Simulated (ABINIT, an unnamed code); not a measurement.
# Quasiparticle gap of K2Se (Fm-3m) in ABINIT, part 3 of 3

How does a plane-wave GW calculation on K2Se (Fm-3m) run from the first input to the gap?

ABINIT 10.8.3; LDA and many-body steps on it, plane waves. Known limits of the many-body steps: not at the basis limit; no spin-orbit coupling; coarse k mesh.

So far. Step 4 (Empty states on the mesh, 2×2×2 mesh, 224 bands): On this mesh the gap is 1.896 eV. Step 5 (Screening, 2×2×2 mesh, 204 bands, screening to 176.9 eV): Local fields lower ε∞ by 18 %. On a Γ-centred mesh this coarse the value itself is usually too large, while a short band sum pulls it down.

## 6. Self-energy, 2×2×2 mesh, 204 bands, screening to 176.9 eV

The self-energy is evaluated for the states that the input lists, and the levels follow from it, in one-shot runs by the linearised quasiparticle equation.

This step: G0W0 on LDA, plane waves, norm-conserving pseudopotentials.

File run.abi:

```
acell 3*1.0 Angstrom
rprim 
  0.000000000000 3.838000000000 3.838000000000
  3.838000000000 0.000000000000 3.838000000000
  3.838000000000 3.838000000000 0.000000000000
ntypat 2
znucl 19 34
natom 3
typat 1 1 2
xred 
  0.250000000000 0.250000000000 0.250000000000
  0.750000000000 0.750000000000 0.750000000000
  0.000000000000 0.000000000000 0.000000000000
pp_dirpath "pseudos"
pseudos "K.upf, Se.upf"
ecut 48
ngkpt 2 2 2
nshiftk 1
shiftk 0 0 0
kptopt 1
chksymbreak 0
istwfk *1
occopt 1
irdwfk 1
optdriver 4
nband 204
gwcalctyp 0
ecutsigx 48
symsigma 1
nkptgw 2
kptgw 
  0.5000000000 0.5000000000 0.0000000000
  0.0000000000 0.0000000000 0.0000000000
bdgw 
  20 23
  19 24
ecuteps 6.5
irdscr 1
ppmodel 1
indata_prefix "in"
outdata_prefix "out"
tmpdata_prefix "tmp"
```

Started as:

```console
$ OMP_NUM_THREADS=1 mpirun -n 4 abinit run.abi > log
```

Numbers of over 12 decimals in the logs are rounded to 6 here.

What it wrote:

```text
.Version 10.8.3 of ABINIT. v10.8.2 released Aug 2026.

 Symmetries : space group Fm -3 m (#225); Bravais cF (face-center cubic)
[... echo of the input left out ...]
== DATASET  1 ==================================================================
-   mpi_nproc: 4, omp_nthreads: 1 (-1 if OMP is not activated)

--- !DatasetInfo
iteration_state: {dtset: 1, }
dimensions: {natom: 3, nkpt: 3, mband: 204, nsppol: 1, nspinor: 1, nspden: 1, mpw: 12150, }
cutoff_energies: {ecut:  48.0, pawecutdg:  -1.0, }
electrons: {nelect:   4.20000000E+01, charge:   0.00000000E+00, occopt:   1.00000000E+00, tsmear:   1.00000000E-02, }

 SIGMA: Calculation of the GW corrections

 Based on a program developped by R.W. Godby, V. Olevano, G. Onida, and L. Reining.
 Incorporated in ABINIT by V. Olevano, G.-M. Rignanese, and M. Torrent.
.Using double precision arithmetic ; gwpc =  8

[... cell and pseudopotentials left out ...]
--------------------------------------------------------------------------------

 ==== K-mesh for the wavefunctions ====
 Number of points in the irreducible wedge :     3
[... list of points left out ...]
 Together with 48 symmetry operations and time-reversal symmetry
 yields     8 points in the full Brillouin Zone.

 ==== Q-mesh for screening function ====
 Number of points in the irreducible wedge :     3
[... list of points left out ...]
 Together with 48 symmetry operations and time-reversal symmetry
 yields     8 points in the full Brillouin Zone.

 vcoul_init : cutoff-mode = AUXILIARY_FUNCTION
 q-points for optical limit:   1
     1)      0.000010    0.000020    0.000030
 setmesh: FFT mesh size selected  =    64x   64x   64
          total number of points  =       262144

 Number of electrons calculated from density =   42.0000; Expected =   42.0000
 average of density, n =  0.055044
 r_s =    1.6308
 omega_plasma =   22.6313 [eV]

 === KS Band Gaps ===
  >>>> For spin  1
   Minimum direct gap =   2.0370 [eV], located at k-point      :   0.0000  0.0000  0.0000
   Fundamental gap    =   1.8954 [eV], Top of valence bands at :   0.5000  0.5000  0.0000
                                       Bottom of conduction at :   0.0000  0.0000  0.0000
 SIGMA fundamental parameters:
 PLASMON POLE MODEL  1
 number of plane-waves for SigmaX                12039
 number of plane-waves for SigmaC and W            609
 number of plane-waves for wavefunctions         12039
 number of bands                                   204
 number of independent spin polarizations            1
 number of spinorial components                      1
 number of k-points in IBZ                           3
 number of q-points in IBZ                           3
 number of symmetry operations                      48
 number of k-points in BZ                            8
 number of q-points in BZ                            8
 number of frequencies for dSigma/dE                 9
 frequency step for dSigma/dE [eV]                0.25
 number of omega for Sigma on real axis              0
 max omega for Sigma on real axis  [eV]           0.00
 zcut for avoiding poles [eV]                     0.10

 EPSILON^-1 parameters (SCR file):
 dimension of the eps^-1 matrix on file            609
 dimension of the eps^-1 matrix used               609
 number of plane-waves for wavefunctions         12039
 number of bands                                   204
 number of q-points in IBZ                           3
 number of frequencies                               2
 number of real frequencies                          1
 number of imag frequencies                          1

 matrix elements of self-energy operator (all in [eV])

 Perturbative Calculation

--- !SelfEnergy_ee
iteration_state: {dtset: 1, }
kpoint     : [   0.500,    0.500,    0.000, ]
spin       : 1
KS_gap     :    3.186
QP_gap     :    4.439
Delta_QP_KS:    1.252
data: !SigmaeeData |
     Band     E0 <VxcDFT>   SigX SigC(E0)      Z dSigC/dE  Sig(E)    E-E0       E
       20   1.333 -12.865 -15.166   1.523   0.792  -0.263 -13.481  -0.617   0.716
       21   1.333 -12.865 -15.166   1.523   0.792  -0.263 -13.481  -0.617   0.716
       22   4.519  -6.138  -2.411  -2.968   0.838  -0.194  -5.502   0.636   5.155
       23   6.073  -8.433  -3.605  -3.312   0.827  -0.209  -7.179   1.254   7.327

--- !SelfEnergy_ee
iteration_state: {dtset: 1, }
kpoint     : [   0.000,    0.000,    0.000, ]
spin       : 1
KS_gap     :    2.037
QP_gap     :    3.383
Delta_QP_KS:    1.346
data: !SigmaeeData |
     Band     E0 <VxcDFT>   SigX SigC(E0)      Z dSigC/dE  Sig(E)    E-E0       E
       19   1.191 -12.522 -14.767   1.512   0.792  -0.262 -13.103  -0.581   0.610
       20   1.191 -12.522 -14.767   1.512   0.792  -0.262 -13.103  -0.581   0.610
       21   1.191 -12.522 -14.767   1.512   0.792  -0.262 -13.103  -0.581   0.610
       22   3.228  -7.106  -3.228  -2.961   0.835  -0.198  -6.340   0.765   3.993
       23   6.490  -8.961  -3.837  -3.327   0.826  -0.211  -7.477   1.484   7.974
       24   6.490  -8.961  -3.837  -3.327   0.826  -0.211  -7.477   1.484   7.974

== END DATASET(S) ==============================================================
================================================================================

 -outvars: echo values of variables after computation  --------
           etotal      0.0000000000E+00
            nband         204
             nkpt           3
          spgroup         225
 [... the other variables as echoed above ...]

 Calculation completed.
```

Numbers from this step:

| Item | Value |
| --- | --- |
| G0W0 gap on the points computed | 3.277 eV |
| starting gap on the mesh | 1.896 eV |
| k of the valence top | 0.5, 0.5, 0 |
| k of the conduction bottom | 0, 0, 0 |
| Z at the valence top | 0.792 |
| Z at the conduction bottom | 0.835 |
| least direct G0W0 gap on the computed points | 3.383 eV |

The gap on the mesh goes from 1.90 eV to 3.28 eV, a correction of +1.38 eV.

Limits: finite bands, cutoff and mesh; no spin-orbit coupling; coarse k mesh. v1 is the top filled band, c1 the lowest empty one. The levels before and after the correction (eV, zero at the valence-band top of each column):

```tsv
	conduction bottom	valence top
Kohn-Sham	1.90	0.00
G0W0	3.28	0.00
```

```tsv
	level	energy (eV)
Kohn-Sham	(0.5 0.5 0) v2-v1	0.000
Kohn-Sham	(0.5 0.5 0) c1	3.187
Kohn-Sham	(0.5 0.5 0) c2	4.740
Kohn-Sham	Γ v3-v1	-0.141
Kohn-Sham	Γ c1	1.896
Kohn-Sham	Γ c2-c3	5.157
G0W0	(0.5 0.5 0) v2-v1	0.000
G0W0	(0.5 0.5 0) c1	4.439
G0W0	(0.5 0.5 0) c2	6.611
G0W0	Γ v3-v1	-0.106
G0W0	Γ c1	3.277
G0W0	Γ c2-c3	7.258
```

## 8. What came out

```yaml
lda_gap: 1.90 eV, indirect
g0w0_gap_on_the_mesh: 3.28 eV
gw_settings: 2×2×2 mesh, 204 bands, screening to 176.9 eV, Godby-Needs plasmon pole
known_limits: not at the basis limit; no spin-orbit coupling; coarse k mesh
```

G0W0 moves the gap on the mesh from 1.90 eV to 3.28 eV (+1.38 eV), with Z of 0.79 and 0.83 at the edges. Local fields lower the RPA ε∞ on this mesh from 5.57 to 4.54; a Γ-centred mesh this coarse tends to raise both, most where the direct gap is narrow, while a short band sum lowers them. Only 2 of the mesh's irreducible points were corrected, so a valley elsewhere could overtake. Bands and cutoff are finite, so the gap is not at the basis limit. The miss can reach some tenths of an eV and take either sign; the mesh is an error of its own. In the G0W0 run levels were corrected at 2 k points alone, so a gap called «on the mesh» is the least over those, and an edge elsewhere would be missed. The 2×2×2 mesh is coarse for this cell, which bears on the long-range parts of exchange and screening. The many-body steps are scalar-relativistic: spin-orbit coupling is not in them.

[Paths, hosts, dates, memory and timing lines, banners, echoed tables and standing remarks are left out of the program output.]

[Logs are printed without paths, hosts, clocks, repeated set-up lines and the standing remarks that a program may print on its own settings, such as how far it seeks lower states.]

[Runs of the session that timed out or met a known fault of the program may be left out.]

[Hosts, paths, dates, database ids (printed as entryN), source tags and the programs' standing remarks are cut or masked in the printed files.]

[G0W0 gaps are taken among the corrected bands and points alone; a level outside them can change the order at an edge.]

[Where the unnamed code stands beside ABINIT at settings called matched, ABINIT's density can come from a denser mesh and the files from another edition; pairs whose starting gaps differed by over 0.03 eV were left out, so agreement reads better than it is.]
